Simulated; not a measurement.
# Fe (Iron-alpha): parallel and opposed starts

A self-consistent run ends on one state, which hangs on the start. Several orders of Fe (Iron-alpha) are therefore started and their energies compared.

Method: PBEsol; plane-wave spin-polarised DFT, collinear, default PAW files, self-consistent single point.

### Step 1. Starting point

It takes space group Im-3m (No. 229, cubic). Conventional cell: a = 2.866 Å, b = 2.866 Å, c = 2.866 Å, α = 90.00°, β = 90.00°, γ = 90.00°. Nearest to Fe lie 8 Fe at 2.48 Å.

### Step 2. Start 1: ferro +

A self-consistent run from these starting moments shows which magnetic state they lead to.

All moments start parallel, the simplest order.

File input.yaml:

```yaml
crystal:
  lattice:
    - [-1.43325, 1.43325, 1.43325]
    - [1.43325, -1.43325, 1.43325]
    - [1.43325, 1.43325, -1.43325]
  atoms:
    - { symbol: Fe, position: [0.0, 0.0, 0.0], spin: 2.8 }
magnetization:
  spin_polarized: true
kpoints:
  mp_grid: { grid: [22, 22, 22] }
hamiltonian:
  xc: pbesol
scf:
  occupations: { method: fermi_dirac, width: 0.05 }
  lower_state_search: "off"
checkpoint:
  write: ground.run
  compress: false
  write_wavefunctions: false
  write_every: 100000
```

On the command line:

```console
> dft run input.yaml --threads 4 --pin off --max-ram 8192MiB --backend cpu --events-out ev --progress --plain --runs-dir out
```

Numbers of over 12 decimals in the logs are rounded to 6 here.

The program printed:

```text
Engine: dft, aarch64-unknown-linux-gnu
Pseudopotentials: kind: paw
Pseudopotential: Fe, paw, valence charge 16, recommended cutoff 420 eV (normal), Fe.paw
Functional definition: PBEsol
  exchange = pbesol_x
  correlation = pbesol_c
Crystal: 1 atoms, lattice volume = 11.777 Å³
Basis set: ecut = 420 eV, 225 PW (Γ)
Bands: 14, of which v1, the nominal top of the filled ones, is band 8 counted from 1 (7 counted from 0)
Symmetry: 48 space group operations
Space group: Im-3m (ITA 229), of the structure as read, at distance tolerance 2.3e-5 Å
Magnetic group: BNS 229.140 (UNI 1642), of the structure as read, at distance tolerance 2.3e-5 Å
k-points: 328 of 10648
Non-local potential: Fe, projectors of the file, l = 0: 3, l = 1: 2, l = 2: 3, l = 3: 1
PAW form: soft (Blöchl's): semilocal exchange-correlation on the pseudo side does not see the compensation charge
PAW frozen core: Fe, regenerated for the run's functional, and the local potential with it (the file was generated under x = pbe(κ = 0.804, μ = 0.219515), c = pbe(β = 0.066725))
PAW one-centre angular grid: Fe, 590 points (default); XC on 64 Gauss nodes
Initial density: superposition of atomic densities (chi_scale 0.1, normalization cell)
Starting moments: Σ|m| = 2.8 μB on 1 of 1 site
Initial wavefunctions: pseudopotential atomic-orbital guess
Functional: x = pbesol(κ = 0.804, μ = 0.123457), c = pbesol(β = 0.046)
iter 1 solved again at ethr=2.90e-3 eV; its pass at ethr=3.10e-3 eV (dr2=4.64e-1 eV) is discarded
SCF iter   1: F=—  HF=-4448.712534 eV  |F-HF|=—  |Δ(HF+E_count)|=         —  Δρ=6.51e-2 (↑6.51e-2 ↓3.68e-2)  dr2=4.64e-1  dr2_m=1.27e-1  M=2.325 μB ∫|m|=2.346 μB  β_m=0.30  ethr=2.90e-3  ⟨swp⟩=1.0  Hψ=57754  notcnv=0
preconditioner: auto → none  [metal: Δε(μ)=0.002 eV  Ē_g=14.467 eV  σ=0.050 eV  W_gap=0.01  n_scr=0 (ndim 8)  ℏωp=30.6 eV  f_vac=0.000  D(μ)=1.09/eV (n_scr^D=12)]
SCF iter   2: F=—  HF=-4448.715361 eV  |F-HF|=—  |Δ(HF+E_count)|=   2.83e-3  Δρ=2.23e-2 (↑1.46e-2 ↓2.23e-2)  dr2=7.27e-3  dr2_m=3.34e-2  M=2.378 μB ∫|m|=2.410 μB  β_m=0.30  ethr=2.90e-3  ⟨swp⟩=2.5  Hψ=15102  notcnv=0
SCF iter   3: F=—  HF=-4448.748994 eV  |F-HF|=—  |Δ(HF+E_count)|=   3.36e-2  Δρ=1.71e-2 (↑1.68e-2 ↓1.71e-2)  dr2=8.33e-3  dr2_m=2.64e-2  M=2.332 μB ∫|m|=2.380 μB  β_m=0.30  ethr=4.54e-5  ⟨swp⟩=2.3  Hψ=20854  notcnv=0  defer=443
SCF iter   4: F=—  HF=-4448.767936 eV  |F-HF|=—  |Δ(HF+E_count)|=   1.89e-2  Δρ=1.24e-2 (↑1.14e-2 ↓1.24e-2)  dr2=2.46e-3  dr2_m=1.45e-2  M=2.320 μB ∫|m|=2.379 μB  β_m=0.30  ethr=4.54e-5  ⟨swp⟩=2.0  Hψ=16279  notcnv=0  defer=466
SCF iter   5: F=—  HF=-4448.781832 eV  |F-HF|=—  |Δ(HF+E_count)|=   1.39e-2  Δρ=9.65e-3 (↑9.27e-3 ↓9.65e-3)  dr2=7.95e-5  dr2_m=9.64e-3  M=2.300 μB ∫|m|=2.369 μB  β_m=0.30  ethr=1.54e-5  ⟨swp⟩=1.6  Hψ=10547  notcnv=0  defer=473
SCF iter   6: F=—  HF=-4448.790222 eV  |F-HF|=—  |Δ(HF+E_count)|=   8.39e-3  Δρ=7.70e-3 (↑7.29e-3 ↓7.70e-3)  dr2=9.24e-5  dr2_m=6.03e-3  M=2.287 μB ∫|m|=2.364 μB  β_m=0.30  ethr=4.97e-7  ⟨swp⟩=2.0  Hψ=14050  notcnv=0  defer=473
SCF iter   7: F=—  HF=-4448.794972 eV  |F-HF|=—  |Δ(HF+E_count)|=   4.75e-3  Δρ=6.11e-3 (↑6.11e-3 ↓6.07e-3)  dr2=1.22e-5  dr2_m=4.00e-3  M=2.274 μB ∫|m|=2.358 μB  β_m=0.30  ethr=4.97e-7  ⟨swp⟩=2.0  Hψ=13553  notcnv=0  defer=473
Mixer restart at iter 7: flushing history
spin-set hold released at iteration 7 (site moments contracting): the magnetisation degrees of freedom join the quasi-Newton model from the next iteration; the mixer history was flushed
SCF iter   8: F=—  HF=-4448.797779 eV  |F-HF|=—  |Δ(HF+E_count)|=   2.81e-3  Δρ=4.92e-3 (↑4.83e-3 ↓4.92e-3)  dr2=5.03e-6  dr2_m=2.57e-3  M=2.266 μB ∫|m|=2.354 μB  β_m=0.64  ethr=7.64e-8  ⟨swp⟩=2.0  Hψ=14065  notcnv=0  defer=473
SCF iter   9: F=—  HF=-4448.801877 eV  |F-HF|=—  |Δ(HF+E_count)|=   4.10e-3  Δρ=1.71e-3 (↑1.71e-3 ↓6.49e-4)  dr2=1.28e-4  dr2_m=1.35e-4  M=2.232 μB ∫|m|=2.338 μB  β_m=0.82  ethr=3.14e-8  ⟨swp⟩=3.9  Hψ=22770  notcnv=0  defer=475
SCF iter  10: F=—  HF=-4448.802032 eV  |F-HF|=—  |Δ(HF+E_count)|=   1.55e-4  Δρ=1.48e-3 (↑1.48e-3 ↓1.35e-3)  dr2=6.00e-4  dr2_m=1.97e-6  M=2.232 μB ∫|m|=2.338 μB  β_m=0.64  ethr=3.14e-8  ⟨swp⟩=3.1  Hψ=18723  notcnv=0  defer=476
SCF iter  11: F=—  HF=-4448.801911 eV  |F-HF|=—  |Δ(HF+E_count)|=   1.21e-4  Δρ=5.00e-4 (↑2.25e-4 ↓5.00e-4)  dr2=3.87e-5  dr2_m=2.34e-6  M=2.229 μB ∫|m|=2.334 μB  β_m=0.82  ethr=3.14e-8  ⟨swp⟩=2.0  Hψ=14249  notcnv=0  defer=477
SCF iter  12: F=—  HF=-4448.801905 eV  |F-HF|=—  |Δ(HF+E_count)|=   5.10e-6  Δρ=1.34e-4 (↑4.62e-5 ↓1.34e-4)  dr2=2.35e-6  dr2_m=2.46e-7  M=2.227 μB ∫|m|=2.332 μB  β_m=0.91  ethr=3.14e-8  ⟨swp⟩=2.6  Hψ=13492  notcnv=0  defer=477
iter 13 met the thresholds in force, and the SCF goes on: an eigenvalue changes by 1.22 meV, over its tolerance of 0.50 meV (output.eigenvalues, Limitations)
SCF iter  13: F=-4448.801905 eV  HF=-4448.801905 eV  |F-HF|=5.26e-8  |Δ(HF+E_count)|=   1.71e-7  Δρ=1.80e-5 (↑9.30e-6 ↓1.80e-5)  dr2=5.41e-8  dr2_m=2.79e-9  M=2.227 μB ∫|m|=2.332 μB  β_m=0.95  ethr=6.25e-10  ⟨swp⟩=1.9  Hψ=24487  notcnv=0
SCF iter  14: F=-4448.801905 eV  HF=-4448.801905 eV  |F-HF|=6.73e-11  |Δ(HF+E_count)|=   7.45e-9  Δρ=7.81e-7 (↑3.19e-7 ↓7.81e-7)  dr2=8.58e-11  dr2_m=8.70e-12  M=2.227 μB ∫|m|=2.332 μB  ethr=3.38e-10  ⟨swp⟩=1.0  Hψ=22066  notcnv=0
SCF 1 converged in 14 iterations: F = -4448.801905 eV  dr2 = 8.58e-11
  greatest PAW one-centre occupation: 1.002 electrons in one spin orbital (limit 2), on the Fe atom at site 0 (counted from 0), in its partial waves of l = 1
SCF converged after 14 iterations
an eigenvalue changed by more than its tolerance at an iteration that met the thresholds in force, so the SCF went on 1 time: the last check found none over its tolerance
Magnetization: 2.2268 μB (9.1134 up, 6.8866 down)
Absolute magnetization: 2.3317 μB (∫|ρ↑−ρ↓|, with the PAW one-centre terms)
Spin contamination: 0.0354 ħ² per cell (⟨S²⟩ above its minimum at these occupations)
Per-site moments (μB) at R_I (Å): [(2.267787, 1.024016)]
Free energy (F): -4448.801905 eV
Harris-Foulkes:  -4448.801905 eV  (|F-HF|=6.73e-11)
Internal energy: -4448.793435 eV  (E = F + TS)
E sigma→0 (E₀):  -4448.797670 eV
Entropy (-TS):   -0.008470 eV (-8.470 meV/atom)
Fermi energy:    17.548796 eV
--- Per-component energies (eV) ---
  E_band       = -224.571797
  E_kinetic    = 349.478661
  E_local      = -2107.959952  (includes V_loc(G=0)·N_el)
  E_nonlocal   = 220.124813
  E_hartree    = 881.065388
  E_xc         = -116.682311
  E_vxc        = -150.848013  (∫ρ·V_xc dr)
  E_paw        = -1334.979081  (= ΣΔE_a)
  E_vpaw       = -297.498283  (= ΣTr[D̂ρ^β])
  E_aug_tail   = 0.000760  (compensation charges beyond the density's cutoff)
  E_ewald      = -2340.020914
  E_core_change = 0.179202  (= ΣΔE_core)
  E_smearing   = -0.008470  (= −TS)
  E_closure    = 0.000000  (closes the sum)
  Σ components = -4448.801905   (vs F -4448.801905, Δ=0.00e0)
```

It took 2.4 s on 4 threads of Arm Neoverse V2, shared host; peak memory 0.28 GiB; 8.6 s of CPU time.

The column dr2 measures how far the density is from self-consistency, as an energy; F and HF (Harris–Foulkes) agree once it is small.

Site moment by atom:

```
atom  site moment (μB)
 Fe1              2.27
```

The run ends ferromagnetic, with moments up to 2.27 μB.

### Step 3. Run 2 (antiferro q=(1/2,1/2,1/2) +−)

Wavevectors q are in fractions of the reciprocal vectors of the first cell as typed.

Now an order with opposed moments, at the same cutoff and smearing.

This order needs a doubled cell of 2 atoms.

input.yaml, the sections that differ from step 2:

```yaml
crystal:
  lattice:
    - [-2.8665, 2.8665, 2.8665]
    - [0.0, 0.0, 2.8665]
    - [0.0, 2.8665, 0.0]
  atoms:
    - { symbol: Fe, position: [0.0, 0.0, 0.0], spin: 2.8 }
    - { symbol: Fe, position: [0.5, 0.0, 0.0], spin: -2.8 }
kpoints:
  mp_grid: { grid: [11, 22, 22] }
# magnetization, hamiltonian, scf, checkpoint: as in step 2
```

The program printed:

```text
[...]
Crystal: 2 atoms, lattice volume = 23.554 Å³
Basis set: ecut = 420 eV, 461 PW (Γ)
Bands: 23, of which v1, the nominal top of the filled ones, is band 16 counted from 1 (15 counted from 0)
Symmetry: 48 space group operations
[...]
k-points: 182 of 5324
[...]
Starting moments: Σ|m| = 5.6 μB on 2 of 2 sites
Starting magnetic order: antiferromagnet; a translation exchanges its spin sublattices: spin-degenerate at every k-point
[...]
SCF iter   1: F=—  HF=-8896.700622 eV  |F-HF|=—  |Δ(HF+E_count)|=         —  Δρ=6.47e-2 (↑6.47e-2 ↓6.47e-2)  dr2=1.13e0  dr2_m=4.92e-1  M=0.000 μB ∫|m|=4.507 μB  β_m=0.30  ethr=3.10e-3  ⟨swp⟩=4.6  Hψ=15691  notcnv=0
[...]
SCF iter  21: F=-8896.715583 eV  HF=-8896.715583 eV  |F-HF|=8.31e-10  |Δ(HF+E_count)|=   1.25e-7  Δρ=2.45e-6 (↑2.45e-6 ↓2.45e-6)  dr2=1.21e-9  dr2_m=7.74e-10  M=0.000 μB ∫|m|=3.431 μB  ethr=8.89e-11  ⟨swp⟩=1.0  Hψ=12167  notcnv=0
SCF 1 converged in 21 iterations: F = -8896.715583 eV  dr2 = 1.21e-9
[...]
SCF converged after 21 iterations
Magnetization: 0.0000 μB (16.0000 up, 16.0000 down)
Absolute magnetization: 3.4314 μB (∫|ρ↑−ρ↓|, with the PAW one-centre terms)
[...]
Per-site moments (μB) at R_I (Å): [(1.652665, 1.024016), (-1.652665, 1.024016)]
Free energy (F): -8896.715583 eV
[...]
Internal energy: -8896.670193 eV  (E = F + TS)
E sigma→0 (E₀):  -8896.692888 eV
Entropy (-TS):   -0.045390 eV (-22.695 meV/atom)
Fermi energy:    17.840453 eV
[...]
```

Elapsed: 3 s, on 4 threads; peak memory 0.36 GiB; 11 s of CPU time.

Site moment by atom:

```
atom  site moment (μB)
 Fe1              1.65
 Fe2             -1.65
```

The run ends antiferromagnetic, with moments up to 1.65 μB, 444 meV an atom above the first run in free energy.

### Step 4. Order 3, typed as antiferro q=(0,0,1/2) +−

A self-consistent run from these starting moments shows which magnetic state they lead to.

This order needs a doubled cell of 2 atoms.

This run holds the same structure in another cell (a 4.965 → 2.482 Å, b 2.866 → 2.482 Å, c 2.866 → 4.965 Å, α 90.0 → 109.5°, β 54.7 → 109.5°, γ 54.7 → 109.5°).

input.yaml, the sections that differ from step 3:

```yaml
crystal:
  lattice:
    - [-1.43325, 1.43325, 1.43325]
    - [1.43325, -1.43325, 1.43325]
    - [2.8665, 2.8665, -2.8665]
  atoms:
    - { symbol: Fe, position: [0.0, 0.0, 0.0], spin: 2.8 }
    - { symbol: Fe, position: [0.0, 0.0, 0.5], spin: -2.8 }
kpoints:
  mp_grid: { grid: [22, 22, 11] }
# magnetization, hamiltonian, scf, checkpoint: as in step 3
```

The program printed:

```text
[...]
Crystal: 2 atoms, lattice volume = 23.554 Å³
Basis set: ecut = 420 eV, 459 PW (Γ)
Bands: 23, of which v1, the nominal top of the filled ones, is band 16 counted from 1 (15 counted from 0)
Symmetry: 8 space group operations
[...]
k-points: 798 of 5324
[...]
Starting moments: Σ|m| = 5.6 μB on 2 of 2 sites
[...]
SCF converged after 18 iterations
Magnetization: 0.0000 μB (16.0000 up, 16.0000 down)
Absolute magnetization: 4.2118 μB (∫|ρ↑−ρ↓|, with the PAW one-centre terms)
[...]
Per-site moments (μB) at R_I (Å): [(2.039513, 1.024016), (-2.039513, 1.024016)]
Free energy (F): -8897.175651 eV
[...]
Internal energy: -8897.148305 eV  (E = F + TS)
E sigma→0 (E₀):  -8897.161978 eV
Entropy (-TS):   -0.027347 eV (-13.673 meV/atom)
Fermi energy:    17.869392 eV
[...]
```

Wall time 8.6 s (4 threads); peak memory 0.7 GiB.

Site moment by atom:

```
atom  site moment (μB)
 Fe1              2.04
 Fe2             -2.04
```

The run ends antiferromagnetic, with moments up to 2.04 μB, 214 meV an atom above the first run in free energy.

### Step 5. Ranking

Lowest of the starts tried; no proof of the ground state. Ranking, by row:

```
                 typed order        final state  order kept  energy over the lowest (meV an atom)  energy (meV a magnetic atom)  largest moment (μB)  net moment (μB a cell)  atoms
                     ferro +      ferromagnetic         yes                                     0                             0                2.268                   2.227      1
    antiferro q=(0,0,1/2) +-  antiferromagnetic         yes                                 214.1                         214.1                 2.04                       0      2
antiferro q=(1/2,1/2,1/2) +-  antiferromagnetic         yes                                 444.1                         444.1                1.653                       0      2
```

### Step 6. Against a Heisenberg model

Couplings from a run on the lowest state (constrained moments), the nearest shells, then any above a tenth of the largest J:

```
 pair  distance (Å)  mean J (meV)  range within the shell (meV)
Fe–Fe          2.48          10.1                             0
Fe–Fe          2.87          12.6                             0
Fe–Fe          4.05        -0.206                             0
Fe–Fe          4.75         -2.25                             0
Fe–Fe          4.96         0.437                             0
Fe–Fe          5.73         0.205                             0
Fe–Fe          6.25        -0.123                             0
Fe–Fe          6.41         0.141                             0
Fe–Fe          7.45         0.948                           2.2
```

With E = −Σ J e·e over ordered pairs, summed pair by pair out to 10.24 Å, the orders cost (meV a magnetic atom):

```
                 typed order  self-consistent  from the couplings
                     ferro +              0.0                 0.0
    antiferro q=(0,0,1/2) +-            214.1               152.8
antiferro q=(1/2,1/2,1/2) +-            444.1               123.3
```

### Step 7. Summary of results

```yaml
lowest_state_found: ferromagnetic (typed ferro +)
largest_site_moment_in_that_state: 2.27 μB
net_moment_a_cell_in_that_state: 2.23 μB
next_state: antiferromagnetic, 214 meV a magnetic atom higher
```

Of the runs that finished, the ferromagnetic state from the start «ferro +» lies lowest, with moments up to 2.27 μB, 214 meV a magnetic atom below the next, an antiferromagnetic state. The couplings rank the orders otherwise than the self-consistent runs; why was not tested.

**Limits.** Only free energies at a smearing of 0.05 eV are compared; with states at the Fermi level the differences shift at zero width. Only 3 distinct collinear end states were compared; further patterns, canted and longer-period orders are not in the ranking. The cell is a database entry; whether it is the phase that this substance takes at low temperature was not checked, so the results belong to this structure alone. The program's own search for lower states was off in the run that this rests on.

[Logs and program files are shortened in this print: banners, set-up blocks, solver, clock and traceback lines can be left out without a mark of their own.]

[Logs are printed without paths, hosts, clocks, repeated set-up lines and the standing remarks that a program may print on its own settings, such as how far it seeks lower states.]

[Hosts, paths, dates, database ids (printed as entryN), source tags and the programs' standing remarks are cut or masked in the printed files.]

[Where a cell is said to come from a database of computed structures, the database is the Materials Project.]
